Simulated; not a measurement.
# Cost against accuracy in the optics of Sr3SiS (model structure)

Aim: to see which settings the spectrum of Sr3SiS (model structure) depends on, and what each costs. The cell was made here by substitution or stacking, whether or not such a phase is known. It was built so: All O replaced by S and Sn replaced by Si in the Pm-3m structure of Sr3SnO.

Program: an electronic-structure code. Level of theory: DFT, PBE, plane-wave PAW, default files, scalar-relativistic, independent-particle optical response without local fields. Results are calculated unless marked as measured.

## 1. The starting structure

The structure is cubic, space group Pm-3m (No. 221). Conventional cell: a = 5.184 Å, b = 5.184 Å, c = 5.184 Å, α = 90.00°, β = 90.00°, γ = 90.00°. Nearest to Sr lie 2 S at 2.59 Å and 8 Sr at 3.67 Å and 4 Si at 3.67 Å. Nearest to S lie 6 Sr at 2.59 Å. Nearest to Si lie 12 Sr at 3.67 Å. All O replaced by S and Sn replaced by Si in the Pm-3m structure of Sr3SnO. Farther neighbours and most contacts between anions are not listed.

## 2. Relaxation

Spectra hang on bond lengths, so the cell is first brought to its minimum.

This step: DFT, PBE, plane-wave PAW, default files, scalar-relativistic, relaxation.

Contents of input.yaml:

```yaml
crystal:
  lattice:
    - [5.18416203, 0.0, 0.0]
    - [0.0, 5.18416203, 0.0]
    - [0.0, 0.0, 5.18416203]
  atoms:
    - { symbol: Sr, position: [0.5, 0.5, 0.0] }
    - { symbol: Sr, position: [0.5, 0.0, 0.5] }
    - { symbol: Sr, position: [0.0, 0.5, 0.5] }
    - { symbol: S, position: [0.5, 0.5, 0.5] }
    - { symbol: Si, position: [0.0, 0.0, 0.0] }
kpoints:
  mp_grid: { grid: [5, 5, 5] }
scf:
  occupations: { method: fermi_dirac, width: 0.05 }
hamiltonian:
  xc: pbe
  pseudopotentials: { kind: paw }
output:
  forces: true
  stress: true
relax:
  f_tol: 0.02
  max_steps: 50
  cell: {}
```

The run is started by

```sh
$ dft run input.yaml --threads 4 --pin off --max-ram 8192MiB --backend cpu --events-out ev --progress --plain --runs-dir out
```

Numbers of over 12 decimals in the logs are rounded to 6 here.

The log of the run:

```text
Engine: dft, aarch64-unknown-linux-gnu
Pseudopotentials: kind: paw
Pseudopotential: Sr, paw, valence charge 10, recommended cutoff 420 eV (normal), Sr.paw
Pseudopotential: S, paw, valence charge 6, recommended cutoff 420 eV (normal), S.paw
Pseudopotential: Si, paw, valence charge 4, recommended cutoff 420 eV (normal), Si.paw
Functional definition: PBE
  parameter kappa = 0.804
[...]
cell:  # Å, volume = 174.9918 Å³
    - [5.593358, 0, 0]
    - [0, 5.593358, 0.0]
    - [0, 0.0, 5.593358]
  atoms:
    - { symbol: Sr, position: [0.500000, 0.500000, 0] }
    - { symbol: Sr, position: [0.500000, 0, 0.500000] }
    - { symbol: Sr, position: [0, 0.500000, 0.500000] }
    - { symbol: S, position: [0.500000, 0.500000, 0.500000] }
    - { symbol: Si, position: [0, 0, 0] }
[key lines of the parts left out:]
SCF converged after 6 iterations
Free energy (F): -12174.335407 eV
Fermi energy:    6.525588 eV
P = ⅓ Tr σ = 0.0203 GPa (0.203 kbar)
```

Wall time 4.8 s (4 threads of Arm Neoverse V1, shared host); peak memory 0.46 GiB; 16 s of CPU time.

Relaxation path:

| step | energy less that of the first step (eV) | largest force component (eV/Å) | pressure (GPa) | volume (Å³) |
| --- | --- | --- | --- | --- |
| 1 | 0.0000 | 0.0000 | 12.10 | 139.33 |
| 2 | -0.9605 | 0.0000 | 3.30 | 160.71 |
| 3 | -1.0835 | 0.0000 | 0.87 | 170.50 |
| 4 | -1.0948 | 0.0000 | -0.16 | 175.89 |
| 5 | -1.0953 | 0.0000 | 0.00 | 174.99 |
| 6* | -1.0985 | 0.0000 | 0.02 | 174.99 |

Relaxation steps marked * repeat the geometry before them on a plane-wave basis chosen anew for their cell, so energy and pressure can jump there.

Forces are held to the 48 operations that the run works with; a distortion that breaks them can't arise in this run.

| conventional cell, symmetrised | before | after | change |
| --- | --- | --- | --- |
| a (Å) | 5.184 | 5.593 | +7.9 % |
| b (Å) | 5.184 | 5.593 | +7.9 % |
| c (Å) | 5.184 | 5.593 | +7.9 % |
| volume (Å³/atom) | 27.87 | 35.00 | +25.6 % |

Final coordinates:

```cif
data_structure
_symmetry_space_group_name_H-M 'P 1'
_symmetry_Int_Tables_number 1
_cell_length_a 5.5934
_cell_length_b 5.5934
_cell_length_c 5.5934
_cell_angle_alpha 90.000
_cell_angle_beta 90.000
_cell_angle_gamma 90.000
_cell_volume 174.99
loop_
_atom_site_label
_atom_site_type_symbol
_atom_site_fract_x
_atom_site_fract_y
_atom_site_fract_z
_atom_site_occupancy
Sr1 Sr 0.50000 0.50000 0.00000 1
Sr2 Sr 0.50000 0.00000 0.50000 1
Sr3 Sr 0.00000 0.50000 0.50000 1
S4 S 0.50000 0.50000 0.50000 1
Si5 Si 0.00000 0.00000 0.00000 1
```

The relaxation ends with a pressure of 0.02 GPa.

## 3. Spectrum

The spectrum is a sum over vertical transitions between filled and empty bands at the fixed density, so many empty bands are needed.

This step: DFT, PBE, plane-wave PAW, default files, scalar-relativistic, independent-particle optical response without local fields.

Contents of input.yaml:

```yaml
crystal:
  lattice:
    - [5.5933577997, 0.0, 0.0]
    - [0.0, 5.5933577997, 0.0]
    - [0.0, 0.0, 5.5933577997]
  atoms:
    - { symbol: Sr, position: [0.5, 0.5, 0.0] }
    - { symbol: Sr, position: [0.5, 0.0, 0.5] }
    - { symbol: Sr, position: [0.0, 0.5, 0.5] }
    - { symbol: S, position: [0.5, 0.5, 0.5] }
    - { symbol: Si, position: [0.0, 0.0, 0.0] }
kpoints:
  mp_grid: { grid: [4, 4, 4] }
scf:
  occupations: { method: fermi_dirac, width: 0.05 }
hamiltonian:
  xc: pbe
  pseudopotentials: { kind: paw }
output:
  optics:
    e_range: [0, 22]
    de: 0.05
    sigma: 0.2
    drude_damping: 0.1
    nscf_kmesh: { grid: [6, 6, 6] }
    bands: { spectra_wanted_up_to: 22 }
```

The log of the run:

```text
[...]
Crystal: 5 atoms, lattice volume = 174.992 Å³
Basis set: ecut = 420 eV, 3407 PW (Γ)
Bands: 25, of which v1, the nominal top of the filled ones, is band 20 counted from 1 (19 counted from 0)
[...]
k-points: 10 of 64
[...]
SCF 1 converged in 11 iterations: F = -12174.315617 eV  dr2 = 3.61e-13
[...]
SCF converged after 11 iterations
Free energy (F): -12174.315617 eV
[...]
Fermi energy:    6.529652 eV
[...]
(head of the table of spectra)
# intraband_term = drude
# n_periodic_directions = 3
# eps1_interband_at_0(xx yy zz xy xz yz) = 37.280461 37.280461 37.280461 -0.000000 -0.000000 -0.000000
# eps1_interband_at_0_completed(xx yy zz) = 37.286374 37.286374 37.286374
# k_sum = mesh_cells
# eps2_relative_error = 0.0003
# drude_weight_relative_error = 0.0147
# eps1_interband_at_0_relative_error = 0.0063
# f_sum_interband_n_eff(xx yy zz) = 35.826055 35.826055 35.826055
# f_sum_interband_n_eff_momentum_only(xx yy zz) = 40.713771 40.713771 40.713771
# fermi_ev = 6.472704
# fermi_mp_grid = 6 6 6
# fermi_mp_shift = 0 0 0
# occupation_method = fermi_dirac
# smearing_width_ev = 5e-2
# drude_damping_ev = 1e-1
# drude_plasma_energy_squared_ev2(xx yy zz xy xz yz) = 0.089013 0.089013 0.089013 -0.000000 0.000000 -0.000000
# drude_plasma_energy_ev(xx yy zz) = 0.298350 0.298350 0.298350
# f_sum_intraband_n_eff(xx yy zz) = 0.011297 0.011297 0.011297
# f_sum_n_eff(xx yy zz) = 35.837352 35.837352 35.837352 of n_electrons = 40.000000
```

The job ended after 43 s (4 threads; peak memory 1.4 GiB).

This step gave:

* main peak of the optical conductivity above 1 eV, first axis: 2.224 eV
* centre of weight of the strongest loss peak in the window: 11.07 eV
* Drude plasma energy, first axis: 0.2984 eV
* bands summed: 103
* spectra valid up to: 26.43 eV
* program's estimate of the k-sum error in Im epsilon: 0.03 %
* electrons in the f-sum: 35.84

The Im ε, any direction has structure finer than the step of the table below, so its rows give means over 1 eV, whole bins alone (the curve runs from 0.3 to 22 eV). Peaks (eV: height): 0.5: 16.9, 2.1: 17.6, 7.7: 3.78.

Im ε, any direction against photon energy; means over each step:

| photon energy (eV) | Im ε, any direction |
| --- | --- |
| 1 | 15.1 |
| 2 | 15.8 |
| 3 | 6.54 |
| 4 | 3.09 |
| 5 | 2.94 |
| 6 | 1.83 |
| 7 | 2.15 |
| 8 | 2.76 |
| 9 | 1.44 |
| 10 | 0.886 |
| 11 | 0.610 |
| 12 | 0.400 |
| 13 | 0.417 |
| 14 | 0.354 |
| 15 | 0.375 |
| 16 | 0.287 |
| 17 | 0.118 |
| 18 | 0.0853 |
| 19 | 0.929 |
| 20 | 1.35 |
| 21 | 1.06 |

## 4. Sum at the mesh points, 6×6×6

Without k·p interpolation the sum runs over the mesh points alone, as most programs do it; it is cheaper and noisier.

input.yaml: that of step 3 with these lines changed.

```diff
@@ -25,2 +25,3 @@
     nscf_kmesh: { grid: [6, 6, 6] }
+    kdotp_interpolation: "off"
     bands: { spectra_wanted_up_to: 22 }
```

The log of the run:

```text
[...]
Crystal: 5 atoms, lattice volume = 174.992 Å³
Basis set: ecut = 420 eV, 3407 PW (Γ)
Bands: 25, of which v1, the nominal top of the filled ones, is band 20 counted from 1 (19 counted from 0)
[...]
k-points: 10 of 64
[...]
SCF 1 converged in 11 iterations: F = -12174.315617 eV  dr2 = 3.61e-13
[...]
SCF converged after 11 iterations
Free energy (F): -12174.315617 eV
[...]
Fermi energy:    6.529652 eV
[...]
(head of the table of spectra)
# intraband_term = drude
# n_periodic_directions = 3
[...]
# eps1_interband_at_0_completed(xx yy zz) = 225.650334 225.650334 225.650334
# k_sum = mesh_points (output.optics.kdotp_interpolation: off)
# f_sum_interband_n_eff(xx yy zz) = 36.352161 36.352161 36.352161
# f_sum_interband_n_eff_momentum_only(xx yy zz) = 41.290254 41.290254 41.290254
# fermi_ev = 6.522828
# fermi_mp_grid = 6 6 6
# fermi_mp_shift = 0 0 0
# occupation_method = fermi_dirac
# smearing_width_ev = 5e-2
# intraband_participation_number = 9.120810 of 216 mesh points
# intraband_mesh_spread = 2.696128
# drude_damping_ev = 1e-1
[...]
# drude_plasma_energy_ev(xx yy zz) = 0.151053 0.151053 0.151053
# intraband_mesh_error_estimate(xx yy zz lowest highest) = -0.845719 -0.845719 -0.845719 -0.845719 -0.845719
# f_sum_intraband_n_eff(xx yy zz) = 0.002896 0.002896 0.002896
# f_sum_n_eff(xx yy zz) = 36.355059 36.355059 36.355059 of n_electrons = 40.000000
```

The job ended after 11 s (4 threads; peak memory 0.61 GiB).

Read-outs, printed or worked out from the files:

* centre of weight of the strongest loss peak in the window: 11.97 eV
* Drude plasma energy, first axis: 0.1511 eV
* electrons in the f-sum: 36.36

The sum runs over mesh points 0.19 Å⁻¹ apart with no interpolation, so peaks are partly noise of the mesh, and the Drude plasma energy, a sum over the Fermi surface, isn't converged.

The Im ε has structure finer than the step of the table below, so its rows give means over 1 eV, whole bins alone (the curve runs from 0.3 to 22 eV). Peaks (eV: height): base run 0.5: 16.9, 2.1: 17.6, 7.7: 3.78; sum at the mesh points, 6×6×6 0.7: 23.4, 2.4: 17.2.

The runs together. Im ε against photon energy; means over each step:

| photon energy (eV) | base run | sum at the mesh points, 6×6×6 |
| --- | --- | --- |
| 1 | 15.1 | 16.2 |
| 2 | 15.8 | 15.8 |
| 3 | 6.54 | 6.56 |
| 4 | 3.09 | 2.93 |
| 5 | 2.94 | 2.97 |
| 6 | 1.83 | 1.89 |
| 7 | 2.15 | 2.13 |
| 8 | 2.76 | 2.55 |
| 9 | 1.44 | 1.78 |
| 10 | 0.886 | 0.743 |
| 11 | 0.610 | 0.543 |
| 12 | 0.400 | 0.500 |
| 13 | 0.417 | 0.372 |
| 14 | 0.354 | 0.367 |
| 15 | 0.375 | 0.369 |
| 16 | 0.287 | 0.299 |
| 17 | 0.118 | 0.113 |
| 18 | 0.0853 | 0.0868 |
| 19 | 0.929 | 0.932 |
| 20 | 1.35 | 1.34 |
| 21 | 1.06 | 1.06 |

The Drude plasma energy along the first axis goes from 0.298 to 0.151 eV and the centre of weight of the strongest loss peak goes from 11.1 to 12.0 eV, in 26 % of the base run's time.

## 5. Norm-conserving files

Against step 3, at the same geometry, the potentials and the cutoff change.

Another family of potentials for the same physics.

This step: DFT, PBE, plane waves, norm-conserving files, scalar-relativistic, independent-particle optical response without local fields.

input.yaml: that of step 4 with these lines changed.

```diff
@@ -17,3 +17,3 @@
   xc: pbe
-  pseudopotentials: { kind: paw }
+  pseudopotentials: { kind: nc }
 output:
@@ -25,3 +25,2 @@
     nscf_kmesh: { grid: [6, 6, 6] }
-    kdotp_interpolation: "off"
     bands: { spectra_wanted_up_to: 22 }
```

The cutoff isn't typed and follows the default for these files.

The log of the run:

```text
[...]
Crystal: 5 atoms, lattice volume = 174.992 Å³
Basis set: ecut = 925.187132 eV, 11075 PW (Γ)
Bands: 25, of which v1, the nominal top of the filled ones, is band 20 counted from 1 (19 counted from 0)
[...]
k-points: 10 of 64
[...]
SCF 1 converged in 7 iterations: F = -3212.959929 eV  dr2 = 4.06e-8
[...]
SCF converged after 7 iterations
Free energy (F): -3212.959929 eV
[...]
Fermi energy:    6.591699 eV
[...]
(head of the table of spectra)
# intraband_term = drude
# n_periodic_directions = 3
[...]
# eps1_interband_at_0_completed(xx yy zz) = 37.230058 37.230058 37.230058
# k_sum = mesh_cells
# eps2_relative_error = 0.0002
# drude_weight_relative_error = 0.0145
# eps1_interband_at_0_relative_error = 0.0062
# f_sum_interband_n_eff(xx yy zz) = 36.300781 36.300781 36.300781
# f_sum_interband_n_eff_momentum_only(xx yy zz) = 38.550905 38.550905 38.550905
# fermi_ev = 6.535491
# fermi_mp_grid = 6 6 6
# fermi_mp_shift = 0 0 0
# occupation_method = fermi_dirac
# smearing_width_ev = 5e-2
# drude_damping_ev = 1e-1
[...]
# drude_plasma_energy_ev(xx yy zz) = 0.296783 0.296783 0.296783
# f_sum_intraband_n_eff(xx yy zz) = 0.011178 0.011178 0.011178
# f_sum_n_eff(xx yy zz) = 36.311960 36.311960 36.311960 of n_electrons = 40.000000
```

Elapsed: 68 s, on 4 threads; peak memory 2.6 GiB; 4.5 min of CPU time.

Read-outs, printed or worked out from the files:

- main peak of the optical conductivity above 1 eV, first axis: 20.51 eV
- centre of weight of the strongest loss peak in the window: 11.06 eV
- Drude plasma energy, first axis: 0.2968 eV
- spectra valid up to: 26.48 eV
- program's estimate of the k-sum error in Im epsilon: 0.02 %
- electrons in the f-sum: 36.31

The Im ε has structure finer than the step of the table below, so its rows give means over 0.5 eV, whole bins alone (the curve runs from 0.3 to 22 eV). Peaks (eV: height): base run 0.50: 16.9, 2.15: 17.6, 7.65: 3.78; norm-conserving files 0.50: 16.9, 2.15: 17.6, 7.65: 3.79.

The runs together. Im ε against photon energy; means over each step:

| photon energy (eV) | base run | norm-conserving files |
| --- | --- | --- |
| 1.0 | 15.0 | 14.9 |
| 1.5 | 14.0 | 14.0 |
| 2.0 | 16.7 | 16.7 |
| 2.5 | 13.9 | 14.0 |
| 3.0 | 5.25 | 5.26 |
| 3.5 | 3.28 | 3.28 |
| 4.0 | 3.04 | 3.04 |
| 4.5 | 3.23 | 3.23 |
| 5.0 | 2.91 | 2.91 |
| 5.5 | 2.31 | 2.32 |
| 6.0 | 1.68 | 1.68 |
| 6.5 | 1.91 | 1.91 |
| 7.0 | 1.71 | 1.69 |
| 7.5 | 3.51 | 3.51 |
| 8.0 | 2.65 | 2.67 |
| 8.5 | 1.92 | 1.92 |
| 9.0 | 1.40 | 1.41 |
| 9.5 | 1.04 | 1.05 |
| 10.0 | 0.885 | 0.890 |
| 10.5 | 0.777 | 0.783 |
| 11.0 | 0.612 | 0.617 |
| 11.5 | 0.468 | 0.472 |
| 12.0 | 0.354 | 0.356 |
| 12.5 | 0.527 | 0.527 |
| 13.0 | 0.381 | 0.388 |
| 13.5 | 0.299 | 0.304 |
| 14.0 | 0.334 | 0.337 |
| 14.5 | 0.455 | 0.463 |
| 15.0 | 0.353 | 0.363 |
| 15.5 | 0.355 | 0.363 |
| 16.0 | 0.276 | 0.285 |
| 16.5 | 0.199 | 0.207 |
| 17.0 | 0.112 | 0.116 |
| 17.5 | 0.0719 | 0.0742 |
| 18.0 | 0.0630 | 0.0639 |
| 18.5 | 0.322 | 0.309 |
| 19.0 | 0.948 | 0.949 |
| 19.5 | 1.41 | 1.42 |
| 20.0 | 1.16 | 1.17 |
| 20.5 | 1.56 | 1.58 |
| 21.0 | 0.750 | 0.763 |
| 21.5 | 1.42 | 1.43 |

The conductivity's main peak above 1 eV, at 2.22 eV before, now lies at 20.5 eV (another peak of like height takes the lead), the Drude plasma energy along the first axis goes from 0.298 to 0.297 eV and the centre of weight of the strongest loss peak stays at 11.1 eV, at 1.6 times the base run's time.

## 6. All-electron LAPW

An all-electron basis checks the pseudopotential approximation; it sums at mesh points, without interpolation.

This step: DFT, PBE, all-electron LAPW, scalar-relativistic, independent-particle optical response without local fields.

input.yaml: that of step 5 with these lines changed.

```diff
@@ -17,3 +17,3 @@
   xc: pbe
-  pseudopotentials: { kind: nc }
+  pseudopotentials: { kind: all_electron, lapw: {} }
 output:
```

The log of the run:

```text
[...]
Crystal: 5 atoms, lattice volume = 174.992 Å³
Basis set: ecut = 202.738124 eV, 1189 PW (Γ), exchange–correlation at level 2
Bands: 66, of which v1, the nominal top of the filled ones, is band 55 counted from 1 (54 counted from 0)
[...]
k-points: 10 of 64
[...]
SCF 1 converged in 13 iterations: F = -278316.035361 eV  dr2 = 8.38e-13
[...]
SCF converged after 13 iterations
Free energy (F): -278316.035361 eV
[...]
Fermi energy:    7.612521 eV
[...]
(head of the table of spectra)
# intraband_term = drude
# n_periodic_directions = 3
[...]
# f_sum_interband_n_eff(xx yy zz) = 41.036176 41.036176 41.036176
# fermi_ev = 7.605724
# fermi_mp_grid = 6 6 6
# fermi_mp_shift = 0 0 0
# occupation_method = fermi_dirac
# smearing_width_ev = 5e-2
# intraband_participation_number = 9.113785 of 216 mesh points
# intraband_mesh_spread = 2.697415
# drude_damping_ev = 1e-1
[...]
# drude_plasma_energy_ev(xx yy zz) = 0.150777 0.150777 0.150777
[...]
# f_sum_intraband_n_eff(xx yy zz) = 0.002885 0.002885 0.002885
# f_sum_n_eff(xx yy zz) = 41.039063 41.039063 41.039063 of n_electrons = 110.000000
# n_bands = 161
# n_bands_set_by = photon_energy
# valid_up_to_ev = 32.525016
```

The job ended after 50 s (4 threads; peak memory 1 GiB).

Numbers from this step:

* centre of weight of the strongest loss peak in the window: 11.97 eV
* Drude plasma energy, first axis: 0.1508 eV
* bands summed: 161
* spectra valid up to: 32.53 eV
* electrons in the f-sum: 41.04

The sum runs over mesh points 0.19 Å⁻¹ apart with no interpolation, so peaks are partly noise of the mesh, and the Drude plasma energy, a sum over the Fermi surface, isn't converged.

The Im ε has structure finer than the step of the table below, so its rows give means over 0.5 eV, whole bins alone (the curve runs from 0.3 to 22 eV). Peaks (eV: height): base run 0.50: 16.9, 2.15: 17.6, 7.65: 3.78; all-electron LAPW 0.65: 23.4, 2.35: 17.2.

The runs together. The Im ε by photon energy; means over each step:

| photon energy (eV) | base run | all-electron LAPW |
| --- | --- | --- |
| 1.0 | 15.0 | 13.8 |
| 1.5 | 14.0 | 14.6 |
| 2.0 | 16.7 | 16.3 |
| 2.5 | 13.9 | 14.3 |
| 3.0 | 5.25 | 5.45 |
| 3.5 | 3.28 | 3.00 |
| 4.0 | 3.04 | 3.10 |
| 4.5 | 3.23 | 3.19 |
| 5.0 | 2.91 | 3.06 |
| 5.5 | 2.31 | 2.07 |
| 6.0 | 1.68 | 1.91 |
| 6.5 | 1.91 | 1.79 |
| 7.0 | 1.71 | 1.79 |
| 7.5 | 3.51 | 3.64 |
| 8.0 | 2.65 | 2.28 |
| 8.5 | 1.92 | 1.84 |
| 9.0 | 1.40 | 1.82 |
| 9.5 | 1.04 | 1.16 |
| 10.0 | 0.885 | 0.670 |
| 10.5 | 0.777 | 0.628 |
| 11.0 | 0.612 | 0.451 |
| 11.5 | 0.468 | 0.826 |
| 12.0 | 0.354 | 0.388 |
| 12.5 | 0.527 | 0.412 |
| 13.0 | 0.381 | 0.337 |
| 13.5 | 0.299 | 0.302 |
| 14.0 | 0.334 | 0.350 |
| 14.5 | 0.455 | 0.496 |
| 15.0 | 0.353 | 0.336 |
| 15.5 | 0.355 | 0.325 |
| 16.0 | 0.276 | 0.308 |
| 16.5 | 0.199 | 0.182 |
| 17.0 | 0.112 | 0.115 |
| 17.5 | 0.0719 | 0.0691 |
| 18.0 | 0.0630 | 0.0649 |
| 18.5 | 0.322 | 0.325 |
| 19.0 | 0.948 | 0.939 |
| 19.5 | 1.41 | 1.40 |
| 20.0 | 1.16 | 1.20 |
| 20.5 | 1.56 | 1.54 |
| 21.0 | 0.750 | 0.724 |
| 21.5 | 1.42 | 1.44 |

The Drude plasma energy along the first axis goes from 0.298 to 0.151 eV and the centre of weight of the strongest loss peak goes from 11.1 to 12.0 eV, at about the same cost. Part of this change is the error of a sum at mesh points without interpolation, not the method.

## 7. Cost and result

Times are for 4 threads of Arm Neoverse V1, shared host. The runs compared:

| no. | run | Drude plasma energy, first axis (eV) | centre of weight of the strongest loss peak in the window (eV) | time | memory (GiB) |
| --- | --- | --- | --- | --- | --- |
| 1 | spectrum | 0.2984 | 11.07 | 43 s | 1.4 |
| 2 | sum at the mesh points, 6×6×6 (k not converged) | 0.1511 | 11.97 | 11 s | 0.61 |
| 3 | norm-conserving files | 0.2968 | 11.06 | 68 s | 2.6 |
| 4 | all-electron LAPW (k not converged) | 0.1508 | 11.97 | 50 s | 1.0 |

## 8. Results

* main peak of the optical conductivity above 1 eV, first axis: 2.22 eV
* Drude plasma energy, first axis: 0.298 eV
* centre of weight of the strongest loss peak in the window, first axis: 11.1 eV

What this shows: The Drude plasma energy along the first axis moves most in “all-electron LAPW” (-49 %, partly through the sum over k) and “sum at the mesh points, 6×6×6” (-49 %). It changes by under 1 % in “norm-conserving files”. Along x the bare Drude plasma energy is 0.3 eV; Re ε first rises through zero at 4.25 eV, higher, since interband strength adds to the carriers'. Im ε is 3.0 there, so the loss peak at that energy is weak. Across the runs of step 7 the Drude plasma energy, first axis runs from 0.151 eV (all-electron LAPW (k not converged)) to 0.298 eV (spectrum), while the wall time spans a factor of 6.1. In the base run ε includes the program's bounded estimate of what the bands above those summed add. The carriers' damping of 0.1 eV is typed, not computed; at 0.8 eV the carriers give 0 % of Im ε along the first axis; the rest comes from the sum over bands, which at low energy also holds close bands and the noise of the mesh. The cell grew by 26 % in the relaxation, which can come from the guessed start or, where layers or molecules are weakly bound, from the missing dispersion term; a larger cell lowers ε. Bands touch or overlap by little at this level, so the carriers are few and their weight hangs on smearing, mesh and functional. The Fermi-Dirac width of 0.05 eV acts as an electron temperature of 580 K in the carriers' term.

[Logs are printed without paths, hosts, clocks, repeated set-up lines and the standing remarks that a program may print on its own settings, such as how far it seeks lower states.]

[Hosts, paths, dates, database ids (printed as entryN), source tags and the programs' standing remarks are cut or masked in the printed files.]
